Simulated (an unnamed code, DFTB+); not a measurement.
# Static dielectric constant and longitudinal phonon frequencies of Li₂HfN₂ along the c axis

## Problem

A charged defect in lithium hafnium nitride is screened by the electrons and by the displacement of the ions. A carrier moving through the crystal loses energy to longitudinal lattice vibrations, whose frequencies depend on the same ionic charges. Both properties follow from a short list of zone-centre data.

The crystal considered has space group P-3m1 and five atoms in its primitive cell. The starting structure came from the Materials Project, a database of computed crystals, and need not be the stable polymorph. Two infrared-active transverse modes are polarised along c. Their frequencies and oscillator strengths, the cell volume and the electronic dielectric constant were computed in the local density approximation (LDA).

| quantity | symbol | value | unit | origin |
| --- | --- | --- | --- | --- |
| volume of the primitive cell | Ω | 47.273 | Å³ | computed [1] |
| electronic dielectric constant along this axis | ε_∞ | 5.280 | – | computed [1] |
| transverse frequency of polar mode 1 | ω_1 | 434.2 | cm⁻¹ | computed [1] |
| oscillator strength of mode 1, the squared mode charge (Σ Z* e/√M)² | S_1 | 0.7786 | e²/u | computed [1] |
| transverse frequency of polar mode 2 | ω_2 | 519.0 | cm⁻¹ | computed [1] |
| oscillator strength of mode 2, the squared mode charge (Σ Z* e/√M)² | S_2 | 0.5715 | e²/u | computed [1] |

[1] Computed: unnamed code, DFT LDA, scalar-relativistic, plane waves, PAW.

Constants: e = 1.6022×10⁻¹⁹ C; u = 1.6605×10⁻²⁷ kg; e^2/4πε_0 = 14.4 eV Å; c = 2.9979×10⁸ m/s.

The runs behind the computed values (settings):

| task | program | k mesh | q mesh or supercell | cutoff | occupations | volume an atom (Å³) | gap on the mesh (eV) |
| --- | --- | --- | --- | --- | --- | --- | --- |
| phonons by linear response | unnamed code | 9×9×6 | 3×3×2 | 420 eV | fixed | 9.4550 | 1.77 |

In what follows Ω without an index is the cell volume, while Ω₁ and Ω₂ are ionic plasma frequencies. Frequencies are given as wavenumbers.

**(a)** Derive the dielectric function along c and find the static dielectric constant.

**(b)** Find the longitudinal frequency that each mode would have if the other were absent.

**(c)** Find the two longitudinal frequencies with both modes present, and check them against the static constant.

**(d)** Explain the error of the separate treatment, and judge how far the results can be trusted for this crystal.

## Lattice polarisation and the static constant

In the harmonic approximation, without damping and with the cell shape held fixed, the amplitude Q_j of a polar mode in a macroscopic field E along c obeys

Q̈_j = −ω_j² Q_j + p_j E, with p_j = Σ Z* e/√M.

The sum for the mode charge p_j runs over the atoms, weighted by the mode's eigenvector. The mode adds p_jQ_j/Ω to the polarisation. The electrons are taken to follow the field instantly, so that ε∞ is constant at lattice frequencies. For a field of frequency ω this gives

ε(ω) = ε∞ + Σ Ω_j²/(ω_j² − ω²),

Ω_j² = S_j e²/(ε₀ Ω u),

where S_j is the number that gives p_j² in units of e²/u.

The constants are first gathered into one factor. The elementary charge converts eV to J, 10⁻²⁰ converts Å² to m², and c is put in cm/s:

K = e²/[ε₀ u Å³ (2πc)²]

K = 4π × 14.4 × 1.6022×10⁻¹⁹ / (1.6605×10⁻²⁷ × 10⁻²⁰) / (2π × 2.9979×10¹⁰)² = 4.9210×10⁷ cm⁻² Å³ u/e²

The squared plasma frequencies are then

Ω₁² = K S₁/Ω = 4.9210×10⁷ × 0.7786/47.273 = 8.105×10⁵ cm⁻²

Ω₂² = K S₂/Ω = 4.9210×10⁷ × 0.5715/47.273 = 5.949×10⁵ cm⁻²

At ω = 0,

ε(0) = ε∞ + Ω₁²/ω₁² + Ω₂²/ω₂²

ε(0) = 5.280 + 8.105×10⁵/434.2² + 5.949×10⁵/519.0² = 5.280 + 4.299 + 2.209 = 11.79

The ions thus contribute somewhat more than half of the static constant, and the lower mode contributes about twice as much as the upper.

## Each mode by itself

In a longitudinal wave travelling along c, the displacement field D vanishes while E does not. The longitudinal frequencies are therefore the zeros of ε(ω). With only one mode in the sum, the zero lies at

ω_L² = ω_j² + Ω_j²/ε∞.

For the two modes this gives

ω_L1(alone) = √(434.2² + 8.105×10⁵/5.280) = 584.8 cm⁻¹

ω_L2(alone) = √(519.0² + 5.949×10⁵/5.280) = 618.1 cm⁻¹

The first value cannot be right. Between its two poles ε(ω) rises from −∞ to +∞, so the lower zero must lie between 434.2 and 519.0 cm⁻¹.

## Both modes in one field

With both terms kept, ε(ω) = 0 is a quadratic equation in ω². The sum of its roots is

σ = ω₁² + ω₂² + (Ω₁² + Ω₂²)/ε∞

σ = 434.2² + 519.0² + (8.105×10⁵ + 5.949×10⁵)/5.280 = 7.2406×10⁵ cm⁻²

Their product, entered as π in the table of results, is

ω_L1² ω_L2² = ω₁² ω₂² ε(0)/ε∞ = 434.2² × 519.0² × 11.79/5.280 = 1.1340×10¹¹ cm⁻⁴

The roots are

ω_L² = ½[σ ∓ √(σ² − 4 ω_L1² ω_L2²)],

where the square root is

√[(7.2406×10⁵)² − 4 × 1.1340×10¹¹] = √(7.066×10¹⁰) = 2.658×10⁵ cm⁻²

Hence

ω_L1 = √[(7.2406×10⁵ − 2.658×10⁵)/2] = 478.7 cm⁻¹

ω_L2 = √[(7.2406×10⁵ + 2.658×10⁵)/2] = 703.5 cm⁻¹

The product of the roots is the generalised Lyddane–Sachs–Teller relation. Putting the rounded frequencies back into it checks the solution of the quadratic:

ε∞ (ω_L1/ω₁ × ω_L2/ω₂)² = 5.280 × (478.7/434.2 × 703.5/519.0)² = 11.79

Between each transverse frequency and the zero above it ε is negative, and the crystal reflects strongly. The lower of these reststrahlen bands is 44.5 cm⁻¹ wide and the upper 184.5 cm⁻¹. Damping would round their edges.

| step | symbol | value | unit |
| --- | --- | --- | --- |
| factor from strength over volume to squared wavenumber | K | 4.9210×10⁷ | cm⁻² Å³ u/e² |
| squared ionic plasma frequency of mode 1 | Ω_1^2 | 8.105×10⁵ | cm⁻² |
| squared ionic plasma frequency of mode 2 | Ω_2^2 | 5.949×10⁵ | cm⁻² |
| static dielectric constant | ε(0) | 11.79 | – |
| longitudinal frequency of the strongest mode (1) taken alone | ω_L1^alone | 584.8 | cm⁻¹ |
| longitudinal frequency of the highest mode (2) taken alone | ω_L2^alone | 618.1 | cm⁻¹ |
| sum of the squared roots | σ | 7.2406×10⁵ | cm⁻² |
| product of the squared roots | π | 1.1340×10¹¹ | cm⁻⁴ |
| lower zero of ε(ω) | ω_L1 | 478.7 | cm⁻¹ |
| upper zero of ε(ω) | ω_L2 | 703.5 | cm⁻¹ |
| check: generalised Lyddane-Sachs-Teller product times ε∞ | ε_∞prod(ω_L/ω)^2 | 11.79 | – |

| quantity | estimate | reference | unit | estimate less reference |
| --- | --- | --- | --- | --- |
| strongest mode taken alone, against the diagonalisation of the dynamical matrix with the macroscopic field (longitudinal mode next above it) | 584.8 | 478.6 (a) | cm⁻¹ | +106 (+22 %) |
| highest mode taken alone, against the diagonalisation of the dynamical matrix with the macroscopic field (highest of these longitudinal modes) | 618.1 | 703.6 (a) | cm⁻¹ | −85.5 (−12.2 %) |
| highest zero of ε(ω), against the diagonalisation of the dynamical matrix with the macroscopic field | 703.5 | 703.6 (a) | cm⁻¹ | −0.10 (−0.0 %) |
| static dielectric constant, against the relaxed-ion tensor of the same run | 11.79 | 11.79 (a) | – | 0 (+0.0 %) |

(a) Full calculation, as in [1].

## Why the separate treatment fails

The reference is the diagonalisation of the dynamical matrix with the macroscopic field, in the same LDA calculation. Against it, the first mode taken alone is 106 cm⁻¹ too high and the second 85.5 cm⁻¹ too low.

The cause can be shown from the equations of motion. Setting D = 0 gives E = −Σ p_jQ_j/(ε₀ε∞Ω), and therefore

Q̈_i = −ω_i² Q_i − Σ_j (Ω_iΩ_j/ε∞) Q_j.

The separate treatment keeps the terms with j = i and drops the coupling Ω₁Ω₂/ε∞. This is first-order perturbation theory, which requires Ω_j²/ε∞ to be small against ω₂² − ω₁². Here it is about twice that spacing for mode 1 and about 1.4 times for mode 2.

The coupling pushes the two squared frequencies apart by equal amounts and leaves their sum unchanged. It is roughly three times the difference between the two squared frequencies found in (b), so each longitudinal mode is a mixture of both transverse modes in nearly equal parts. In the upper one the two dipoles add, and in the lower one they largely cancel. Assigning either to a single transverse mode is only a convention.

## What the numbers say about the crystal

The zeros of ε(ω) agree with the diagonalisation within rounding, and ε(0) agrees with the program's own value. The methods are equivalent and share their inputs, so this confirms the units and the algebra but does not test the LDA.

Local and semilocal functionals tend to overestimate ε∞. If it were 10 % too large here, with the other data unchanged, ε(0) would be too high by about 0.5. The sum rule then limits the error of the upper longitudinal frequency to about 20 cm⁻¹, on the low side. An error of 3 % in both transverse frequencies would change ε(0) by about 0.4. Neither polar mode is soft, so a shift of a few cm⁻¹ in either frequency matters little, despite the 1/ω² dependence.

The fixed cell costs nothing in ε(0), because this space group has an inversion centre and forbids linear piezoelectricity. Hopping lithium ions, if present, would add a low-frequency response that lies outside the harmonic model.

For this structure, then, the LDA data give a static constant of about 12 along c and longitudinal modes near 480 and 700 cm⁻¹. Treating each mode by itself misses those frequencies by 22 % and 12 %.

## Rule of thumb

Before treating a polar mode alone, compare Ω_j²/ε∞ with the distance to the neighbouring squared transverse frequency. If the two are comparable, find the zeros of the full ε(ω). With two modes, the separate treatment puts the lower longitudinal frequency too high and the upper too low.

A separate estimate that passes the next transverse frequency is certainly wrong, but one that stays below it is not thereby shown to be accurate. The rule holds for weakly damped modes polarised along the same principal axis, with the wave travelling along that axis.

Measured cost of this study's runs, whether or not they are used above (Li2HfN2, 5 atoms, k-mesh 9×9×6), all on 2 threads of AMD EPYC 9R45 (Zen 5), shared host:

| program | run | level | cutoff | q-mesh | runs | wall time |
| --- | --- | --- | --- | --- | --- | --- |
| unnamed code | cell relaxation | LDA | 420 eV | – | 2 | 1.8 to 7 s each |
| unnamed code | DFPT phonons | LDA | 420 eV | 3×3×2 | 1 | 3.6 min |
